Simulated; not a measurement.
## Collinear magnetic orders of VF3

Aim: find out whether VF3 carries moments, and which collinear order costs least.

Main program and level: unnamed code; PBEsol with U = 3.2 eV on V d; plane-wave spin-polarised DFT, collinear, default PAW files, self-consistent single point.

## 1. Starting point

The structure is monoclinic, space group C2/c (No. 15). Conventional cell: a = 8.988 Å, b = 5.201 Å, c = 5.500 Å, α = 90.00°, β = 123.67°, γ = 90.00°. Nearest to V lie 6 F at 1.97 to 1.98 Å. Nearest to F lie 2 V at 1.97 to 1.98 Å. Nearest to F lie 2 V at 1.98 Å. Farther neighbours and most contacts between anions are not listed.

## 2. Order 1, typed as ferro ++

The first start has every moment pointing the same way.

Contents of input.yaml:

```yaml
crystal:
  lattice:
    - [4.4941832186, -2.6006144882, 0.0]
    - [4.4941832186, 2.6006144882, 0.0]
    - [-3.0492786242, 0.0, 4.576726552]
  atoms:
    - { symbol: V, position: [0.0, 0.5, 0.5], spin: 2.0 }
    - { symbol: V, position: [0.5, 0.0, 0.0], spin: 2.0 }
    - { symbol: F, position: [0.639458, 0.741376, 0.239415] }
    - { symbol: F, position: [0.126274, 0.873726, 0.75] }
    - { symbol: F, position: [0.258624, 0.360542, 0.260585] }
    - { symbol: F, position: [0.360542, 0.258624, 0.760585] }
    - { symbol: F, position: [0.873726, 0.126274, 0.25] }
    - { symbol: F, position: [0.741376, 0.639458, 0.739415] }
magnetization:
  spin_polarized: true
kpoints:
  mp_grid: { grid: [6, 6, 6] }
hamiltonian:
  xc: pbesol
  hubbard:
    sites: [{ species: V, l: d, u_eff: 3.2 }]
    projectors: ortho-atomic
scf:
  occupations: { method: fermi_dirac, width: 0.1 }
checkpoint:
  write: ground.run
  compress: false
  write_wavefunctions: false
  write_every: 100000
```

The run is started by

```console
$ dft run input.yaml --threads 4 --pin off --max-ram 8192MiB --backend cpu --events-out ev --progress --plain --runs-dir out
```

Numbers of over 12 decimals in the logs are rounded to 6 here.

The log of the run:

```text
Engine: dft, aarch64-unknown-linux-gnu
Pseudopotentials: kind: paw
Pseudopotential: V, paw, valence charge 13, recommended cutoff 420 eV (normal), V.paw
Pseudopotential: F, paw, valence charge 7, recommended cutoff 420 eV (normal), F.paw
Functional definition: PBEsol
  exchange = pbesol_x
  correlation = pbesol_c
Crystal: 8 atoms, lattice volume = 106.982 Å³
Basis set: ecut = 420 eV, 2107 PW (Γ)
Bands: 44, of which v1, the nominal top of the filled ones, is band 34 counted from 1 (33 counted from 0)
Symmetry: 4 space group operations
Space group: C2/c (ITA 15), of the structure as read, at distance tolerance 4.7e-5 Å
Magnetic group: BNS 15.85 (UNI 92), of the structure as read, at distance tolerance 4.7e-5 Å
k-points: 68 of 216
Non-local potential: V, projectors of the file, l = 0: 3, l = 1: 2, l = 2: 3, l = 3: 1
Non-local potential: F, projectors of the file, l = 0: 2, l = 1: 2, l = 2: 1
PAW form: soft (Blöchl's): semilocal exchange-correlation on the pseudo side does not see the compensation charge
PAW frozen core: V, regenerated for the run's functional, and the local potential with it (the file was generated under x = pbe(κ = 0.804, μ = 0.219515), c = pbe(β = 0.066725))
PAW frozen core: F, regenerated for the run's functional, and the local potential with it (the file was generated under x = pbe(κ = 0.804, μ = 0.219515), c = pbe(β = 0.066725))
PAW one-centre angular grid: V, 590 points (default); XC on 64 Gauss nodes
PAW one-centre angular grid: F, 110 points (default); XC on 64 Gauss nodes
Initial density: superposition of atomic densities (chi_scale 0.1, normalization cell, long waves kept (reshape's long-wave potential 0.02 eV rms))
Starting moments: Σ|m| = 4 μB on 2 of 8 sites
Initial wavefunctions: pseudopotential atomic-orbital guess
Functional: x = pbesol(κ = 0.804, μ = 0.123457), c = pbesol(β = 0.046)
SCF iter   1: F=—  HF=-10583.417617 eV  |F-HF|=—  |Δ(HF+E_count)|=         —  Δρ=1.82e-1 (↑1.82e-1 ↓1.09e-1)  dr2=9.90e1  dr2_m=1.48e0  M=4.044 μB ∫|m|=6.144 μB  β_m=1.00  ethr=3.10e-3  ⟨swp⟩=6.2  Hψ=22683  notcnv=0
preconditioner: auto → Kerker (q_TF=auto, 2.530 Å⁻¹)  [metal: Δε(μ)=0.001 eV  Ē_g=9.964 eV  σ=0.100 eV  W_gap=0.00  n_scr=26 (ndim 8)  ℏωp=25.9 eV  f_vac=0.106  D(μ)=6.06/eV (n_scr^D=58)]
spin=Collinear: Kerker preconditioning applied to the charge; magnetization (m = ρ↑ − ρ↓) channel mixes plain (no charge-response kernel on spin).
SCF iter   2: F=—  HF=-10573.574236 eV  |F-HF|=—  |Δ(HF+E_count)|=    9.84e0  Δρ=4.29e-2 (↑4.29e-2 ↓2.00e-2)  dr2=2.08e0  dr2_m=3.47e-1  M=4.000 μB ∫|m|=4.717 μB  β_m=0.30  ethr=3.10e-3  ⟨swp⟩=3.9  Hψ=15020  notcnv=0  defer=83
SCF iter   3: F=—  HF=-10573.967073 eV  |F-HF|=—  |Δ(HF+E_count)|=   3.93e-1  Δρ=2.84e-2 (↑2.84e-2 ↓1.37e-2)  dr2=1.06e0  dr2_m=1.88e-1  M=4.000 μB ∫|m|=4.719 μB  β_m=0.30  ethr=3.06e-3  ⟨swp⟩=2.0  Hψ=8008  notcnv=0  defer=201
SCF iter   4: F=—  HF=-10574.324032 eV  |F-HF|=—  |Δ(HF+E_count)|=   3.57e-1  Δρ=1.61e-2 (↑1.09e-2 ↓1.61e-2)  dr2=3.86e-1  dr2_m=9.02e-2  M=4.000 μB ∫|m|=4.704 μB  β_m=0.30  ethr=1.56e-3  ⟨swp⟩=2.3  Hψ=11924  notcnv=0  defer=201
SCF iter   5: F=—  HF=-10574.489208 eV  |F-HF|=—  |Δ(HF+E_count)|=   1.65e-1  Δρ=1.34e-2 (↑1.34e-2 ↓7.65e-3)  dr2=8.61e-2  dr2_m=9.49e-2  M=4.000 μB ∫|m|=4.583 μB  β_m=0.30  ethr=5.68e-4  ⟨swp⟩=2.1  Hψ=8898  notcnv=0  defer=201
SCF iter   6: F=—  HF=-10574.685857 eV  |F-HF|=—  |Δ(HF+E_count)|=   1.97e-1  Δρ=1.53e-2 (↑1.53e-2 ↓6.41e-3)  dr2=1.43e-1  dr2_m=9.11e-2  M=4.000 μB ∫|m|=4.499 μB  β_m=0.30  ethr=1.27e-4  ⟨swp⟩=2.9  Hψ=11834  notcnv=0  defer=244
SCF iter   7: F=—  HF=-10574.872867 eV  |F-HF|=—  |Δ(HF+E_count)|=   1.87e-1  Δρ=1.04e-2 (↑1.04e-2 ↓7.05e-3)  dr2=1.59e-2  dr2_m=6.75e-2  M=4.000 μB ∫|m|=4.494 μB  β_m=1.00  ethr=1.27e-4  ⟨swp⟩=2.1  Hψ=12008  notcnv=0  defer=272
SCF iter   8: F=—  HF=-10575.073779 eV  |F-HF|=—  |Δ(HF+E_count)|=   2.01e-1  Δρ=7.35e-3 (↑7.35e-3 ↓1.90e-3)  dr2=2.06e-2  dr2_m=1.23e-2  M=4.000 μB ∫|m|=4.410 μB  β_m=0.30  ethr=2.33e-5  ⟨swp⟩=2.1  Hψ=11707  notcnv=0  defer=271
SCF iter   9: F=—  HF=-10575.236052 eV  |F-HF|=—  |Δ(HF+E_count)|=   1.62e-1  Δρ=6.06e-3 (↑6.06e-3 ↓1.91e-3)  dr2=8.02e-3  dr2_m=1.43e-2  M=4.000 μB ∫|m|=4.351 μB  β_m=0.30  ethr=2.33e-5  ⟨swp⟩=2.2  Hψ=10522  notcnv=0  defer=271
Mixer restart at iter 9: flushing history
spin-set hold released at iteration 9 (site moments contracting): the magnetisation degrees of freedom join the quasi-Newton model from the next iteration; the mixer history was flushed
[...]
SCF 1 converged in 27 iterations: F = -10575.553645 eV  dr2 = 4.39e-8
  greatest PAW one-centre occupation: 1.000 electrons in one spin orbital (limit 2), on the V atom at site 1 (counted from 0), in its partial waves of l = 0
Initial density: read from a saved state, or passed on in memory by an earlier SCF of this step, an earlier step, the calling program or the single point that the run made first
Starting moments: Σ|m| = 4 μB on 2 of 8 sites; this step starts from the density that it was given
Initial wavefunctions: those read from a saved state, or passed on in memory by an earlier step or the calling program
iter 1 solved again at ethr=6.45e-11 eV; its pass at ethr=1.47e-6 eV (dr2=4.39e-8 eV) is discarded
SCF iter   1: F=—  HF=-10575.553645 eV  |F-HF|=—  |Δ(HF+E_count)|=         —  Δρ=8.71e-6 (↑8.71e-6 ↓1.67e-6)  dr2=4.39e-8  dr2_m=1.79e-8  M=4.000 μB ∫|m|=4.150 μB  ethr=6.45e-11  ⟨swp⟩=1.0  Hψ=27202  notcnv=0
preconditioner: auto → Resta (q_TF=auto, 2.530 Å⁻¹)  ε∞=5.0  [insulator: Δε(μ)=1.487 eV  Ē_g=12.964 eV  σ=0.100 eV  W_gap=1.00  n_scr=26 (ndim 8)  ℏωp=25.9 eV  f_vac=0.202  D(μ)=0.00/eV (n_scr^D=0)  ε∞_Penn≈5.0]
spin=Collinear: Resta preconditioning applied to the charge; magnetization (m = ρ↑ − ρ↓) channel mixes plain (no charge-response kernel on spin).
SCF iter   2: F=—  HF=-10575.553642 eV  |F-HF|=—  |Δ(HF+E_count)|=   3.20e-6  Δρ=4.37e-5 (↑4.37e-5 ↓2.63e-5)  dr2=2.08e-6  dr2_m=2.19e-7  M=4.000 μB ∫|m|=4.151 μB  ethr=1.47e-6  ⟨swp⟩=1.0  Hψ=17453  notcnv=0
SCF iter   3: F=—  HF=-10575.553648 eV  |F-HF|=—  |Δ(HF+E_count)|=   5.42e-6  Δρ=1.33e-5 (↑1.33e-5 ↓1.01e-5)  dr2=2.60e-7  dr2_m=2.31e-8  M=4.000 μB ∫|m|=4.151 μB  ethr=6.35e-9  ⟨swp⟩=1.0  Hψ=17004  notcnv=0
SCF iter   4: F=-10575.553648 eV  HF=-10575.553648 eV  |F-HF|=4.69e-9  |Δ(HF+E_count)|=   5.90e-7  Δρ=2.41e-6 (↑2.41e-6 ↓2.12e-6)  dr2=8.16e-9  dr2_m=5.40e-10  M=4.000 μB ∫|m|=4.150 μB  ethr=1.47e-10  ⟨swp⟩=1.0  Hψ=17131  notcnv=0
an SCF along what the orbitals of the run's state read of its open shells (or to have them read: on a GPU, or by another smearing), with the run's symmetry operations kept, reached no lower state that the run goes on to. This is no proof of a minimum
Symmetry: 2 space group operations
k-points: 112 of 216
iter 1 solved again at ethr=6.45e-11 eV; its pass at ethr=1.47e-6 eV (dr2=4.39e-8 eV) is discarded
SCF iter   1: F=—  HF=-10575.553645 eV  |F-HF|=—  |Δ(HF+E_count)|=         —  Δρ=8.71e-6 (↑8.71e-6 ↓1.67e-6)  dr2=4.39e-8  dr2_m=1.79e-8  M=4.000 μB ∫|m|=4.150 μB  ethr=6.45e-11  ⟨swp⟩=1.0  Hψ=44826  notcnv=0
spin=Collinear: Resta preconditioning applied to the charge; magnetization (m = ρ↑ − ρ↓) channel mixes plain (no charge-response kernel on spin).
SCF iter   2: F=—  HF=-10575.553648 eV  |F-HF|=—  |Δ(HF+E_count)|=   3.00e-6  Δρ=1.03e-4 (↑1.03e-4 ↓7.91e-5)  dr2=3.06e-5  dr2_m=3.51e-7  M=4.000 μB ∫|m|=4.151 μB  ethr=1.47e-6  ⟨swp⟩=1.0  Hψ=28739  notcnv=0
SCF iter   3: F=—  HF=-10575.553644 eV  |F-HF|=—  |Δ(HF+E_count)|=   4.30e-6  Δρ=1.45e-5 (↑1.45e-5 ↓9.26e-6)  dr2=2.27e-7  dr2_m=4.80e-8  M=4.000 μB ∫|m|=4.150 μB  ethr=5.32e-8  ⟨swp⟩=1.0  Hψ=20608  notcnv=0
SCF iter   4: F=-10575.553648 eV  HF=-10575.553648 eV  |F-HF|=1.89e-8  |Δ(HF+E_count)|=   4.06e-6  Δρ=5.05e-6 (↑3.88e-6 ↓5.05e-6)  dr2=3.10e-8  dr2_m=5.26e-9  M=4.000 μB ∫|m|=4.150 μB  ethr=1.47e-10  ⟨swp⟩=1.0  Hψ=28256  notcnv=0
an SCF along what the orbitals of the run's state read of its open shells (or to have them read: on a GPU, or by another smearing), with 2 of the crystal's symmetry operations given up (112 k-points in place of 68), reached no lower state that the run goes on to. This is no proof of a minimum
SCF converged after 27 iterations
Magnetization: 4.0000 μB (36.0000 up, 32.0000 down)
Absolute magnetization: 4.1571 μB (∫|ρ↑−ρ↓|, with the PAW one-centre terms)
Spin contamination: 0.0157 ħ² per cell (⟨S²⟩ above its minimum at these occupations)
Per-site moments (μB) at R_I (Å): [(1.564631, 0.811916), (1.564631, 0.811916), (0.000564389, 0.811916), (0.00149571, 0.817523), (0.000564389, 0.811916), (0.000564389, 0.811916), (0.00149571, 0.817523), (0.000564389, 0.811916)]
Free energy (F): -10575.553645 eV
Harris-Foulkes:  -10575.553645 eV  (|F-HF|=8.54e-8)
Internal energy: -10575.553516 eV  (E = F + TS)
E sigma→0 (E₀):  -10575.553581 eV
Entropy (-TS):   -0.000129 eV (-0.016 meV/atom)
Fermi energy:    4.563207 eV
--- Per-component energies (eV) ---
  E_band       = -875.620224
  E_kinetic    = 1891.656781
  E_local      = -6908.125245  (includes V_loc(G=0)·N_el)
  E_nonlocal   = 354.240450
  E_hartree    = 2750.752673
  E_xc         = -723.179367
  E_vxc        = -927.943216  (∫ρ·V_xc dr)
  E_hubbard    = 2.934642  (on-site DFT+U / exact-exchange correction)
  E_vhub       = -3.846857  (the Hubbard potential's part of the band-sum identity)
  E_paw        = -3332.187057  (= ΣΔE_a)
  E_vpaw       = -783.126882  (= ΣTr[D̂ρ^β])
  E_aug_tail   = 0.012918  (compensation charges beyond the density's cutoff)
  E_ewald      = -4612.213327
  E_core_change = 0.554014  (= ΣΔE_core)
  E_smearing   = -0.000129  (= −TS)
  E_closure    = -0.000000  (closes the sum)
  Σ components = -10575.553645   (vs F -10575.553645, Δ=0.00e0)
Occupation matrices written to <dir>
```

Elapsed: 2.9 min, on 4 threads of Arm Neoverse V1, shared host; peak memory 2.7 GiB; 12 min of CPU time.

Site moment by atom:

| atom | site moment (μB) |
| --- | --- |
| V1 | 1.56 |
| V2 | 1.56 |
| F3 | 0.00 |
| F4 | 0.00 |
| F5 | 0.00 |
| F6 | 0.00 |
| F7 | 0.00 |
| F8 | 0.00 |

The run ends ferromagnetic, with moments up to 1.56 μB.

## 3. Start 2: antiferro +−

Now an order with opposed moments, at the same cutoff and smearing.

The shells start from the occupation matrices of the lowest run so far, in the hope that the orders share one orbital state.

Contents of input.yaml:

```yaml
crystal:
  lattice:
    - [4.4941832186, -2.6006144882, 0.0]
    - [4.4941832186, 2.6006144882, 0.0]
    - [-3.0492786242, 0.0, 4.576726552]
  atoms:
    - { symbol: V, position: [0.0, 0.5, 0.5], spin: 2.0 }
    - { symbol: V, position: [0.5, 0.0, 0.0], spin: -2.0 }
    - { symbol: F, position: [0.639458, 0.741376, 0.239415] }
    - { symbol: F, position: [0.126274, 0.873726, 0.75] }
    - { symbol: F, position: [0.258624, 0.360542, 0.260585] }
    - { symbol: F, position: [0.360542, 0.258624, 0.760585] }
    - { symbol: F, position: [0.873726, 0.126274, 0.25] }
    - { symbol: F, position: [0.741376, 0.639458, 0.739415] }
magnetization:
  spin_polarized: true
kpoints:
  mp_grid: { grid: [6, 6, 6] }
hamiltonian:
  xc: pbesol
  hubbard:
    occupation_matrices:
      a0_more:
        matrix:
          - [0.1406, -0.0564, 0.0782, 0.0426, -0.0948]
          - [-0.0564, 0.559, -0.0276, 0.2033, 0.327]
          - [0.0782, -0.0276, 0.5101, 0.3224, -0.1959]
          - [0.0426, 0.2033, 0.3224, 0.6855, 0.0004]
          - [-0.0948, 0.327, -0.1959, 0.0004, 0.6037]
      a0_less:
        matrix:
          - [0.0803, 0.0004, 0.0011, -0.0021, 0.0041]
          - [0.0004, 0.1328, 0.0015, -0.0257, -0.0424]
          - [0.0011, 0.0015, 0.1344, -0.037, 0.0278]
          - [-0.0021, -0.0257, -0.037, 0.0913, 0.0011]
          - [0.0041, -0.0424, 0.0278, 0.0011, 0.0985]
      a1_more:
        matrix:
          - [0.1406, -0.0564, -0.0782, 0.0426, 0.0948]
          - [-0.0564, 0.559, 0.0276, 0.2033, -0.327]
          - [-0.0782, 0.0276, 0.5101, -0.3224, -0.1959]
          - [0.0426, 0.2033, -0.3224, 0.6855, -0.0004]
          - [0.0948, -0.327, -0.1959, -0.0004, 0.6037]
      a1_less:
        matrix:
          - [0.0803, 0.0004, -0.0011, -0.0021, -0.0041]
          - [0.0004, 0.1328, -0.0015, -0.0257, 0.0424]
          - [-0.0011, -0.0015, 0.1344, 0.037, 0.0278]
          - [-0.0021, -0.0257, 0.037, 0.0913, -0.0011]
          - [-0.0041, 0.0424, 0.0278, -0.0011, 0.0985]
    sites:
      - { site: 0, l: d, u_eff: 3.2, starting_ns: [{ spin: up, occupation_matrix: a0_more }, { spin: down, occupation_matrix: a0_less }] }
      - { site: 1, l: d, u_eff: 3.2, starting_ns: [{ spin: up, occupation_matrix: a1_less }, { spin: down, occupation_matrix: a1_more }] }
    projectors: ortho-atomic
scf:
  occupations: { method: fermi_dirac, width: 0.1 }
  lower_state_search: "off"
checkpoint:
  write: ground.run
  compress: false
  write_wavefunctions: false
  write_every: 100000
output:
  write_density: true
  write_potential: true
  elf: true
  volumetric_format: npy
```

The log of the run:

```text
[...]
Crystal: 8 atoms, lattice volume = 106.982 Å³
Basis set: ecut = 420 eV, 2107 PW (Γ)
Bands: 44, of which v1, the nominal top of the filled ones, is band 34 counted from 1 (33 counted from 0)
Symmetry: 2 space group operations
[...]
k-points: 112 of 216
[...]
Starting moments: Σ|m| = 4 μB on 2 of 8 sites
Starting magnetic order: altermagnet, d-wave, bulk spin-momentum locking; spin-degenerate plane through Γ normal to [1 -1 0] of the run's lattice
[...]
SCF iter   1: F=—  HF=-10582.846703 eV  |F-HF|=—  |Δ(HF+E_count)|=         —  Δρ=1.30e-1 (↑1.30e-1 ↓1.30e-1)  dr2=7.49e1  dr2_m=5.52e-1  M=0.000 μB ∫|m|=4.688 μB  β_m=1.00  ethr=3.10e-3  ⟨swp⟩=6.1  Hψ=37470  notcnv=0
[...]
SCF iter  22: F=-10575.540173 eV  HF=-10575.540173 eV  |F-HF|=4.20e-8  |Δ(HF+E_count)|=   1.47e-6  Δρ=5.44e-6 (↑5.42e-6 ↓5.44e-6)  dr2=4.20e-8  dr2_m=1.28e-8  M=-0.000 μB ∫|m|=4.057 μB  ethr=1.47e-10  ⟨swp⟩=2.0  Hψ=30680  notcnv=0
SCF 1 converged in 22 iterations: F = -10575.540173 eV  dr2 = 4.20e-8
[...]
SCF converged after 22 iterations
Magnetization: -0.0000 μB (34.0000 up, 34.0000 down)
Absolute magnetization: 4.0574 μB (∫|ρ↑−ρ↓|, with the PAW one-centre terms)
[...]
Per-site moments (μB) at R_I (Å): [(1.540751, 0.811916), (-1.540751, 0.811916), (0.00111668, 0.811916), (6.604455463699823e-9, 0.817523), (-0.00111666, 0.811916), (0.00111668, 0.811916), (6.604455537023587e-9, 0.817523), (-0.00111666, 0.811916)]
Free energy (F): -10575.540173 eV
[...]
Internal energy: -10575.540149 eV  (E = F + TS)
E sigma→0 (E₀):  -10575.540161 eV
Entropy (-TS):   -0.000024 eV (-0.003 meV/atom)
Fermi energy:    4.530796 eV
[...]
--- Specified on-site occupations, and those of the state reported ---
  electrons in the specified blocks: 6.0724 specified, 6.0705 found
  site 0 (l=d) ↑: largest change of an orbital's occupation 0.0484; electrons 2.4989 specified, 2.4801 found; spectral distance 0.0142
  site 1 (l=d) ↓: largest change of an orbital's occupation 0.0484; electrons 2.4989 specified, 2.4801 found; spectral distance 0.0142
[...]
--- Band table (eV; the first three rows and the last of 224) ---
  k-point 0 ↑: bands = [... 30 lower, 1.0117, 1.0604, 3.0100, 3.0433, 5.6142, 6.8475, 6.8720, 7.1329, ... 6 higher]
  k-point 1 ↑: bands = [... 30 lower, 1.0335, 1.0513, 3.0879, 3.1212, 5.6623, 6.9767, 7.0022, 7.1061, ... 6 higher]
  k-point 2 ↑: bands = [... 30 lower, 0.9824, 1.0105, 3.2256, 3.2588, 5.7545, 7.0053, 7.3269, 7.3422, ... 6 higher]
  k-point 111 ↓: bands = [... 30 lower, 0.9608, 0.9788, 3.2000, 3.2837, 5.8117, 6.9783, 7.5344, 7.6154, ... 6 higher]
Occupation matrices written to <dir>
```

Elapsed: 38 s, on 4 threads; peak memory 1.1 GiB; 2.5 min of CPU time.

Site moment by atom:

| atom | site moment (μB) |
| --- | --- |
| V1 | 1.54 |
| V2 | -1.54 |
| F3 | 0.00 |
| F4 | 0.00 |
| F5 | 0.00 |
| F6 | 0.00 |
| F7 | 0.00 |
| F8 | 0.00 |

The run ends antiferromagnetic, with moments up to 1.54 μB, 1.68 meV an atom above the first run in free energy.

Spin density in the ab plane of the conventional cell at fractional z = 0.239, with atoms of F within 0.2 Å of it.

Ten even steps from '0' (-0.033 e/Å³) to '9' (0.054 e/Å³), each cell a mean:
```
3333334643333344312333333
3333333321133445434433333
3333321220133345445443333
3333332232344234444433333
3333344322377034443343333
3333276322333434442044333
3334324333333434433673333
3443213333333333334553333
3454434433333333333332123
3455444433333333332121023
3344444433333333332232245
1134433343333333334322359
4334431243333333348422333
4334433843333333504433333
```
Columns run along a (9.0 Å), rows up along b (5.2 Å), edges of the conventional cell, whose origin can differ from the input's. Atoms in or near the plane, at fractional coordinates: F at (0.19, 0.55), F at (0.69, 0.05), F at (0.31, 0.05), F at (0.81, 0.55), F at (0.00, 0.13), F at (0.50, 0.63).

Valence density in the ab plane of the conventional cell at fractional z = 0.239, with atoms of F within 0.2 Å of it. It is the smooth field of the valence electrons, not physical close to the nuclei.

Ten even steps from '_' (0 e/Å³) to '@' (11 e/Å³), each cell a mean:
```
____________..::::______________..::..____________
__________________________________________________
__________________________________________________
______________________..::..______________________
________::::__________==@@++..________..::..______
______::####::________==@@**..______..++%%--______
______::%%%%::________..::..________..**@@--______
________::::__________________________..::..______
__________________________________________________
__________________________________________________
::______________________________________________::
%%--__________::..______________..::..________..##
%%--________--%%**..____________++@@==________..##
::__________--@@**..__________..++@@++__________::
```
Columns run along a (9.0 Å), rows up along b (5.2 Å), edges of the conventional cell, whose origin can differ from the input's. Atoms in or near the plane, at fractional coordinates: F at (0.19, 0.55), F at (0.69, 0.05), F at (0.31, 0.05), F at (0.81, 0.55), F at (0.00, 0.13), F at (0.50, 0.63).

ELF in the ab plane of the conventional cell at fractional z = 0.239, with atoms of F within 0.2 Å of it. It is the smooth field of the valence electrons, not physical close to the nuclei.

Values, 8 rows by 16 columns, each cell a mean:
```
0.44 0.14 0.03 0.32 0.64 0.61 0.26 0.04 0.04 0.21 0.60 0.68 0.41 0.06 0.10 0.40
0.01 0.04 0.12 0.11 0.09 0.07 0.13 0.44 0.49 0.19 0.07 0.09 0.11 0.13 0.05 0.01
0.04 0.39 0.71 0.69 0.38 0.07 0.42 0.73 0.71 0.56 0.08 0.32 0.68 0.73 0.47 0.07
0.06 0.53 0.75 0.66 0.65 0.13 0.39 0.76 0.77 0.51 0.10 0.57 0.70 0.72 0.61 0.10
0.04 0.21 0.60 0.68 0.41 0.06 0.10 0.40 0.44 0.14 0.03 0.32 0.64 0.61 0.26 0.04
0.49 0.19 0.07 0.09 0.11 0.13 0.05 0.01 0.01 0.04 0.12 0.11 0.09 0.07 0.13 0.44
0.71 0.56 0.08 0.32 0.68 0.73 0.47 0.07 0.04 0.39 0.71 0.69 0.38 0.07 0.42 0.73
0.77 0.51 0.10 0.57 0.70 0.72 0.61 0.10 0.06 0.53 0.75 0.66 0.65 0.13 0.39 0.76
```
Columns run along a (9.0 Å), rows up along b (5.2 Å), edges of the conventional cell, whose origin can differ from the input's. Atoms in or near the plane, at fractional coordinates: F at (0.19, 0.55), F at (0.69, 0.05), F at (0.31, 0.05), F at (0.81, 0.55), F at (0.00, 0.13), F at (0.50, 0.63).

[end of part 1 of 2]

[Logs and program files are shortened in this print: banners, set-up blocks, solver, clock and traceback lines can be left out without a mark of their own.]

[Logs are printed without paths, hosts, clocks, repeated set-up lines and the standing remarks that a program may print on its own settings, such as how far it seeks lower states.]

[Hosts, paths, dates, database ids (printed as entryN), source tags and the programs' standing remarks are cut or masked in the printed files.]

[Where a cell is said to come from a database of computed structures, the database is the Materials Project.]
